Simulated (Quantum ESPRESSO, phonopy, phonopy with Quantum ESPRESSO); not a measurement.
# Grüneisen parameters and expansion of AlAs (F-43m), part 2 of 2

Wanted: mode Grüneisen parameters of AlAs and a free-energy fit over volumes.

Measurements to reproduce:
- heat capacity C_P per formula unit 45.8 J/mol/K and bulk modulus 77 GPa near room temperature (given in “High-Throughput Prediction of Finite-Temperature Properties using the Quasi-Harmonic Approximation”, 2016, arXiv:1603.06924)

Quantum ESPRESSO 7.5; DFT LDA, scalar-relativistic, plane waves, GBRV ultrasoft pseudopotentials.

So far. Step 16 (Lattice dynamics at this volume, V/V0 0.985): The time given is that of the 2 pw.x runs on displaced cells behind this step.

### Step 17. Self-consistent run, V/V0 1.03

This step: DFT LDA, scalar-relativistic, plane waves, GBRV ultrasoft pseudopotentials (Quantum ESPRESSO 7.5).

System of this step: AlAs. Symmetry: F-43m, No. 216, cubic system. The conventional cell has a = 5.692 Å, b = 5.692 Å, c = 5.692 Å, α = 90.00°, β = 90.00°, γ = 90.00°. Al has 4 As at 2.46 Å nearest. Nearest to As lie 4 Al at 2.46 Å. Farther neighbours are not listed.

Contents of scf.in:

```
&control
   calculation = 'scf'
   prefix = 'x'
   outdir = './tmp'
   pseudo_dir = './pseudo'
   tprnfor = .true.
   tstress = .true.
/
&system
   ibrav = 0
   nat = 2
   ntyp = 2
   ecutwfc = 40.0
   ecutrho = 240.0
   occupations = 'fixed'
   nbnd = 6
/
&electrons
   conv_thr = 1.0d-12
   mixing_beta = 0.7
   electron_maxstep = 100
/
ATOMIC_SPECIES
 Al     26.9815  Al.upf
 As     74.9216  As.upf
CELL_PARAMETERS angstrom
     0.000000000    2.846094835    2.846094835
     2.846094835    0.000000000    2.846094835
     2.846094835    2.846094835    0.000000000
ATOMIC_POSITIONS crystal
 Al     0.000000000   0.000000000   0.000000000
 As     0.250000000   0.250000000   0.250000000
K_POINTS automatic
 8 8 8 0 0 0
```

Started as:

```
OMP_NUM_THREADS=1 mpirun -n 8 pw.x -nk 8 -in scf.in > scf.out
```

It took 2.7 s on 8 MPI ranks of Arm Neoverse V1, shared host; 21 s of CPU time.

The run ends at a pressure of -2.12 GPa.

### Step 18. Born charges and dielectric tensor

Contents of ph.in:

```
phonons
&inputph
   prefix = 'x'
   outdir = './tmp'
   fildyn = 'x.dyn'
   tr2_ph = 1.0d-18
   epsil = .true.
/
0.000000000 0.000000000 0.000000000
```

scf.in is that of step 17.

Started as:

```
OMP_NUM_THREADS=1 mpirun -n 8 ph.x -nk 8 -in ph.in > ph.out
```

Run time: 17 s. Hardware: 8 MPI ranks.

The Born charges sum to zero within 0.087 e; the rest is removed before use. Acoustic frequencies in this log differ from zero by the error of the sum rule, which ph.x does not impose.

### Step 19. Forces on a displaced cell

System of this step: AlAs. The cell holds 54 atoms: 27 Al and 27 As. Its edges and angles: a = 12.075 Å, b = 12.075 Å, c = 12.075 Å, α = 60.0°, β = 60.0°, γ = 60.0°. It derives from AlAs, repeated 3×3×3.

Contents of disp-00001.in:

```
&control
   calculation = 'scf'
   prefix = 'x'
   outdir = './tmp'
   pseudo_dir = './pseudo'
   tprnfor = .true.
   disk_io = 'none'
/
&system
   ibrav = 0
   nat = 54
   ntyp = 2
   ecutwfc = 40.0
   ecutrho = 240.0
   occupations = 'fixed'
   nbnd = 110
/
&electrons
   conv_thr = 1.0d-11
   mixing_beta = 0.7
   electron_maxstep = 100
/
ATOMIC_SPECIES
 Al     26.9815  Al.upf
 As     74.9216  As.upf
CELL_PARAMETERS angstrom
     0.000000000    8.538284504    8.538284504
     8.538284504    0.000000000    8.538284504
     8.538284504    8.538284504    0.000000000
ATOMIC_POSITIONS crystal
 Al     0.001656320   0.000000000   0.000000000
 Al     0.333333333   0.000000000   0.000000000
 Al     0.666666667   0.000000000   0.000000000
 Al     0.000000000   0.333333333   0.000000000
 Al     0.333333333   0.333333333   0.000000000
 Al     0.666666667   0.333333333   0.000000000
 Al     0.000000000   0.666666667   0.000000000
 Al     0.333333333   0.666666667   0.000000000
[... 42 atom lines left out ...]
 As     0.750000000   0.416666667   0.750000000
 As     0.083333333   0.750000000   0.750000000
 As     0.416666667   0.750000000   0.750000000
 As     0.750000000   0.750000000   0.750000000
K_POINTS automatic
 2 2 2 0 0 0
```

Started as:

```
OMP_NUM_THREADS=1 mpirun -n 4 pw.x -nk 4 -in disp-00001.in > disp-00001.out
```

It took 17 min on 4 MPI ranks; 68 min of CPU time.

### Step 20. Lattice dynamics at this volume, V/V0 1.03

This step: DFT LDA, scalar-relativistic, plane waves, GBRV ultrasoft pseudopotentials (phonopy with Quantum ESPRESSO 4.10.0 / 7.5).

Elapsed: 19 min, on 8 threads; 2.4 h of CPU time.

No mode is imaginary beyond numerical noise along the path. The highest zone-centre mode (no LO–TO term) moved by -3.4 % for a volume change of +3.0 %.

The time given is that of the 2 pw.x runs on displaced cells behind this step.

### Step 21. Ground state at this cell, V/V0 0.97

This step: DFT LDA, scalar-relativistic, plane waves, GBRV ultrasoft pseudopotentials (Quantum ESPRESSO 7.5).

System of this step: AlAs. Symmetry: F-43m, No. 216, cubic system. The conventional cell has a = 5.579 Å, b = 5.579 Å, c = 5.579 Å, α = 90.00°, β = 90.00°, γ = 90.00°. Nearest to Al lie 4 As at 2.42 Å. As has 4 Al at 2.42 Å nearest. Farther neighbours are not listed.

Edit scf.in of step 18 so:

```diff
@@ -26,5 +26,5 @@
 CELL_PARAMETERS angstrom
-     0.000000000    2.846094835    2.846094835
-     2.846094835    0.000000000    2.846094835
-     2.846094835    2.846094835    0.000000000
+     0.000000000    2.789721633    2.789721633
+     2.789721633    0.000000000    2.789721633
+     2.789721633    2.789721633    0.000000000
 ATOMIC_POSITIONS crystal
```

Started as:

```
OMP_NUM_THREADS=1 mpirun -n 8 pw.x -nk 8 -in scf.in > scf.out
```

The job ended after 2.2 s (8 MPI ranks; 17 s of CPU time).

The run ends at a pressure of 2.44 GPa.

### Step 22. Born charges and dielectric tensor

ph.in is that of step 18.

scf.in is that of step 21.

Started as:

```
OMP_NUM_THREADS=1 mpirun -n 8 ph.x -nk 8 -in ph.in > ph.out
```

Wall time 19 s (8 MPI ranks); 2.5 min of CPU time.

The Born charges sum to zero within 0.081 e; the rest is removed before use. Acoustic frequencies in this log differ from zero by the error of the sum rule, which ph.x does not impose.

### Step 23. Forces on a displaced cell

System of this step: AlAs. The cell holds 54 atoms: 27 Al and 27 As. Its edges and angles: a = 11.836 Å, b = 11.836 Å, c = 11.836 Å, α = 60.0°, β = 60.0°, γ = 60.0°. It derives from AlAs, repeated 3×3×3.

Edit disp-00001.in of step 19 so:

```diff
@@ -26,7 +26,7 @@
 CELL_PARAMETERS angstrom
-     0.000000000    8.538284504    8.538284504
-     8.538284504    0.000000000    8.538284504
-     8.538284504    8.538284504    0.000000000
+     0.000000000    8.369164900    8.369164900
+     8.369164900    0.000000000    8.369164900
+     8.369164900    8.369164900    0.000000000
 ATOMIC_POSITIONS crystal
- Al     0.001656320   0.000000000   0.000000000
+ Al     0.001689791   0.000000000   0.000000000
  Al     0.333333333   0.000000000   0.000000000
```

Started as:

```
OMP_NUM_THREADS=1 mpirun -n 4 pw.x -nk 4 -in disp-00001.in > disp-00001.out
```

Run time: 16 min. Hardware: 4 MPI ranks; 63 min of CPU time.

### Step 24. Lattice dynamics at this volume, V/V0 0.97

This step: DFT LDA, scalar-relativistic, plane waves, GBRV ultrasoft pseudopotentials (phonopy with Quantum ESPRESSO 4.10.0 / 7.5).

Elapsed: 16 min, on 8 threads; 2.1 h of CPU time.

No mode is imaginary beyond numerical noise along the path. The highest zone-centre mode (no LO–TO term) moved by +3.6 % for a volume change of -3.0 %.

The time given is that of the 2 pw.x runs on displaced cells behind this step.

### Step 25. Ground state at this cell, V/V0 1.05

This step: DFT LDA, scalar-relativistic, plane waves, GBRV ultrasoft pseudopotentials (Quantum ESPRESSO 7.5).

System of this step: AlAs. It takes space group F-43m (No. 216, cubic). Conventional cell: a = 5.729 Å, b = 5.729 Å, c = 5.729 Å, α = 90.00°, β = 90.00°, γ = 90.00°. Al has 4 As at 2.48 Å nearest. As has 4 Al at 2.48 Å nearest. Farther neighbours are not listed.

Edit scf.in of step 22 so:

```diff
@@ -26,5 +26,5 @@
 CELL_PARAMETERS angstrom
-     0.000000000    2.789721633    2.789721633
-     2.789721633    0.000000000    2.789721633
-     2.789721633    2.789721633    0.000000000
+     0.000000000    2.864398198    2.864398198
+     2.864398198    0.000000000    2.864398198
+     2.864398198    2.864398198    0.000000000
 ATOMIC_POSITIONS crystal
```

Started as:

```
OMP_NUM_THREADS=1 mpirun -n 8 pw.x -nk 8 -in scf.in > scf.out
```

Run time: 2.1 s. Hardware: 8 MPI ranks.

The run ends at a pressure of -3.34 GPa.

### Step 26. Zone-centre response

ph.in is that of step 22.

scf.in is that of step 25.

Started as:

```
OMP_NUM_THREADS=1 mpirun -n 8 ph.x -nk 8 -in ph.in > ph.out
```

It took 18 s on 8 MPI ranks; 2.3 min of CPU time.

ε∞:

```
10.59  0.00  0.00
 0.00 10.59  0.00
 0.00  0.00 10.59
```

The Born charges sum to zero within 0.089 e; the rest is removed before use. Acoustic frequencies in this log differ from zero by the error of the sum rule, which ph.x does not impose.

### Step 27. Forces on a displaced cell

System of this step: AlAs. The cell holds 54 atoms: 27 Al and 27 As. Cell: a = 12.153 Å, b = 12.153 Å, c = 12.153 Å, α = 60.0°, β = 60.0°, γ = 60.0°. It derives from AlAs, repeated 3×3×3.

Edit disp-00001.in of step 23 so:

```diff
@@ -26,7 +26,7 @@
 CELL_PARAMETERS angstrom
-     0.000000000    8.369164900    8.369164900
-     8.369164900    0.000000000    8.369164900
-     8.369164900    8.369164900    0.000000000
+     0.000000000    8.593194595    8.593194595
+     8.593194595    0.000000000    8.593194595
+     8.593194595    8.593194595    0.000000000
 ATOMIC_POSITIONS crystal
- Al     0.001689791   0.000000000   0.000000000
+ Al     0.001645737   0.000000000   0.000000000
  Al     0.333333333   0.000000000   0.000000000
```

Started as:

```
OMP_NUM_THREADS=1 mpirun -n 4 pw.x -nk 4 -in disp-00001.in > disp-00001.out
```

It took 21 min on 4 MPI ranks.

### Step 28. Lattice dynamics at this volume, V/V0 1.05

This step: DFT LDA, scalar-relativistic, plane waves, GBRV ultrasoft pseudopotentials (phonopy with Quantum ESPRESSO 4.10.0 / 7.5).

Run time: 21 min. Hardware: 8 threads.

Phonopy, LO-TO term from ph.x's tensors. Phonon branches along the path, in cm⁻¹:

```csv
point,branch 1,branch 2,branch 3,branch 4,branch 5,branch 6
Γ,0,0,0,340,340,374
halfway,82,82,139,322,322,376
X,101,101,205,296,296,366
halfway,101,112,201,297,298,360
U,101,133,190,302,305,346
jump to K,101,133,190,302,305,346
halfway,68,98,147,330,331,356
Γ,0,0,0,340,340,374
halfway,59,59,139,332,332,366
L,77,77,202,322,322,344
halfway,95,120,191,310,326,331
W,120,125,186,298,324,328
halfway,111,112,197,297,303,354
X,101,101,205,296,296,366
```

No mode is imaginary beyond numerical noise along the path. The highest zone-centre mode (no LO–TO term) moved by -5.6 % for a volume change of +5.0 %.

The time given is that of the 2 pw.x runs on displaced cells behind this step.

### Step 29. How the modes move with volume

This step: DFT LDA, scalar-relativistic, plane waves, GBRV ultrasoft pseudopotentials (phonopy 4.10.0).

Numbers from this step:

| Item | Value |
| --- | --- |
| share of modes with a negative Grüneisen parameter | 0.333 |

Mean Grüneisen, by row:

| T (K) | heat-capacity-weighted mean | root mean square |
| --- | --- | --- |
| 50 | -0.626 | 0.976 |
| 100 | -0.071 | 1.052 |
| 200 | 0.371 | 1.143 |
| 300 | 0.476 | 1.165 |
| 500 | 0.531 | 1.176 |
| 800 | 0.551 | 1.18 |

The mean mode Grueneisen parameter by wavenumber:

```
wavenumber (cm⁻¹)  mean mode Grueneisen parameter
                7                               -
               20                          -0.887
               46                          -0.715
               59                          -0.789
               86                          -0.985
               99                          -0.938
              112                          -0.469
              139                           0.281
              152                           0.955
              165                            0.97
              191                            1.02
              204                            1.02
              231                               -
              244                               -
              257                               -
              284                               -
              297                               -
              310                               -
              336                            1.51
              350                            1.36
              376                            1.08
              389                            1.04
```

Volume series, by row:

```csv
V/V0,V (Å³/atom),pressure (GPa),E - E0 (meV/atom),gap (eV),zero-point energy (meV/atom),lowest on the path (cm⁻¹),highest at Gamma without the LO-TO term (cm⁻¹)
0.97,21.71,2.44,5.097,1.257,45.45,0,373.2
0.985,22.05,1.162,1.262,1.284,44.76,0,366.6
1,22.38,-0.018,0,1.31,44.08,0,360.2
1.015,22.72,-1.109,1.132,1.336,43.41,0,354
1.03,23.05,-2.117,4.479,1.36,42.74,0,348
1.05,23.5,-3.34,12.01,1.39,41.87,0,340.2
```

The optical frequency at Gamma without the LO-TO term, mode 4 by V/V0:

```
  V/V0  optical frequency at Gamma without the LO-TO term, mode 4 (cm⁻¹)
0.9700                                                               373
0.9850                                                               367
1.0000                                                               360
1.0150                                                               354
1.0300                                                               348
1.0500                                                               340
```

Grüneisen at points, by row:

| point | branch | frequency (cm⁻¹) | mode Grüneisen parameter |
| --- | --- | --- | --- |
| Γ | 4 | 360.2 | 1.17 |
| Γ | 6 | 394.1 | 1.06 |
| X | 1 | 94.5 | -1.66 |
| X | 3 | 216.8 | 1.1 |
| X | 4 | 323.2 | 1.77 |
| X | 6 | 384 | 0.97 |
| U | 1 | 95.4 | -1.39 |
| U | 2 | 130.4 | -0.57 |
| U | 3 | 201.4 | 1.18 |
| U | 4 | 327.2 | 1.59 |
| U | 5 | 331.4 | 1.64 |
| U | 6 | 366 | 1.16 |
| K | 1 | 95.4 | -1.39 |
| K | 2 | 130.4 | -0.57 |
| K | 3 | 201.4 | 1.18 |
| K | 4 | 327.2 | 1.59 |
| K | 5 | 331.4 | 1.64 |
| K | 6 | 366 | 1.16 |
| L | 1 | 72.7 | -1.53 |
| L | 3 | 211.4 | 0.82 |
| L | 4 | 345.4 | 1.41 |
| L | 6 | 363.8 | 1.18 |
| W | 1 | 116.4 | -0.76 |
| W | 2 | 122.4 | -0.62 |
| W | 3 | 197 | 1.22 |
| W | 4 | 325 | 1.74 |
| W | 5 | 346.1 | 1.1 |
| W | 6 | 349.9 | 1.53 |

### Step 30. Free-energy fit

Numbers from this step:

```
volume expansion coefficient at 300 K : 11.07 1e-6/K
isothermal bulk modulus at 300 K      : 72.7 GPa
C_P at 300 K                          : 22.05 J/mol-atom/K
Grüneisen parameter at 300 K          : 0.496
```

Energy (each curve on its own zero) against volume; values in meV/atom:

```csv
volume (Å³/atom),static,F at 0 K,F at 300 K,F at 900 K
21.711,5.1,6.83,7.23,10.2
22.047,1.26,2.3,2.62,4.59
22.383,0,0.36,0.53,1.36
22.718,1.13,0.82,0.81,0.41
23.054,4.48,3.51,3.26,1.51
23.502,12.0,10.2,9.54,5.86
```

Phonopy-qha, vinet fit of F(V) at each temperature; no electronic free energy. Qha vinet, by row:

| T (K) | fitted volume (Å³/atom) | alpha_V (1e-6/K) | B_T (GPa) | C_P (J/mol-atom/K) | Grueneisen |
| --- | --- | --- | --- | --- | --- |
| 100 | 22.48 | -0.44 | 74.37 | 11.64 | -0.03789 |
| 150 | 22.48 | 4.11 | 74.03 | 16.27 | 0.2533 |
| 200 | 22.49 | 7.46 | 73.61 | 19.18 | 0.3883 |
| 250 | 22.5 | 9.63 | 73.17 | 20.94 | 0.4567 |
| 300 | 22.51 | 11.07 | 72.7 | 22.05 | 0.4958 |
| 350 | 22.52 | 12.07 | 72.22 | 22.77 | 0.5204 |
| 400 | 22.54 | 12.81 | 71.73 | 23.28 | 0.5373 |
| 450 | 22.55 | 13.38 | 71.24 | 23.64 | 0.5496 |
| 500 | 22.57 | 13.84 | 70.74 | 23.9 | 0.5591 |
| 550 | 22.58 | 14.24 | 70.24 | 24.11 | 0.5668 |
| 600 | 22.6 | 14.59 | 69.73 | 24.27 | 0.5733 |
| 650 | 22.61 | 14.9 | 69.22 | 24.4 | 0.5789 |
| 700 | 22.63 | 15.18 | 68.71 | 24.51 | 0.5839 |
| 750 | 22.65 | 15.46 | 68.19 | 24.6 | 0.5885 |
| 800 | 22.67 | 15.71 | 67.67 | 24.68 | 0.5927 |
| 850 | 22.68 | 15.96 | 67.15 | 24.74 | 0.5967 |

The volume expansion coefficient, phonopy-qha, Vinet by temperature:

```
temperature (K)  volume expansion coefficient, phonopy-qha, Vinet (1e-6/K)
             75                                                      -2.34
            125                                                       1.91
            150                                                       4.11
            200                                                       7.46
            225                                                       8.67
            275                                                       10.4
            300                                                       11.1
            350                                                       12.1
            375                                                       12.5
            425                                                       13.1
            450                                                       13.4
            500                                                       13.8
            525                                                       14.1
            575                                                       14.4
            600                                                       14.6
            650                                                       14.9
            675                                                       15.0
            725                                                       15.3
            750                                                       15.5
            800                                                       15.7
            825                                                       15.8
            875                                                       16.1
```

The fit gives a volume expansion of 11.1 × 10⁻⁶/K at 300 K.

### Step 31. What came out

```
volume expansion coefficient at 300 K  : 11.07 1e-6/K
isothermal bulk modulus at 300 K       : 72.7 GPa
C_P at 300 K                           : 22.05 J/mol-atom/K
Grüneisen parameter at 300 K           : 0.496
mean mode Grüneisen parameter at 300 K : 0.476
```

What this shows: Near room temperature AlAs expands by 11.1 × 10⁻⁶/K in volume by LDA, with C_P = 22.0 J/(mol K) per mole of atoms and B_T = 72.7 GPa. At low temperature the volume shrinks on warming, because modes with negative Grüneisen parameters outweigh the rest; the coefficient turns positive near 100 K. C_P at room temperature is 88 % of the classical 3R an atom, so the stiffest modes are still partly frozen out. A measured bulk modulus near room temperature is 77 GPa (arXiv:1603.06924); the calculated 72.7 GPa differs by -6 %. The table does not say whether its value is isothermal or adiabatic. A measured heat capacity per formula unit near room temperature is 45.8 J/mol/K (arXiv:1603.06924); the calculated 44.1 J/mol/K differs by -4 %. The heat-capacity-weighted Grüneisen parameter goes from -0.626 at 50 K to 0.551 at 800 K; 33 % of the modes stiffen on expansion. Weighting γ by the density of states and each mode's heat capacity at 300 K, the lowest third of the frequency range (cuts at 130 and 270 cm⁻¹) pulls the cell inward, while the rest pushes it outward. Among the labelled points γ is largest for branch 4 at X (323 cm⁻¹, 1.8) and most negative for branch 1 at X (94.5 cm⁻¹, -1.7). The supercell is 9.9 Å across at its narrowest and was not tested against a larger one: only its own wavevectors are exact, and acoustic branches between them, with the entropy at low temperature, can be off.

[Logs are printed without paths, hosts, clocks, repeated set-up lines and the standing remarks that a program may print on its own settings, such as how far it seeks lower states.]

[Hosts, paths, dates, database ids (printed as entryN), source tags and the programs' standing remarks are cut or masked in the printed files.]

[A step with changed settings may run another functional than the one named; its input shows which.]

[Of the runs on displaced cells, only some may be shown.]
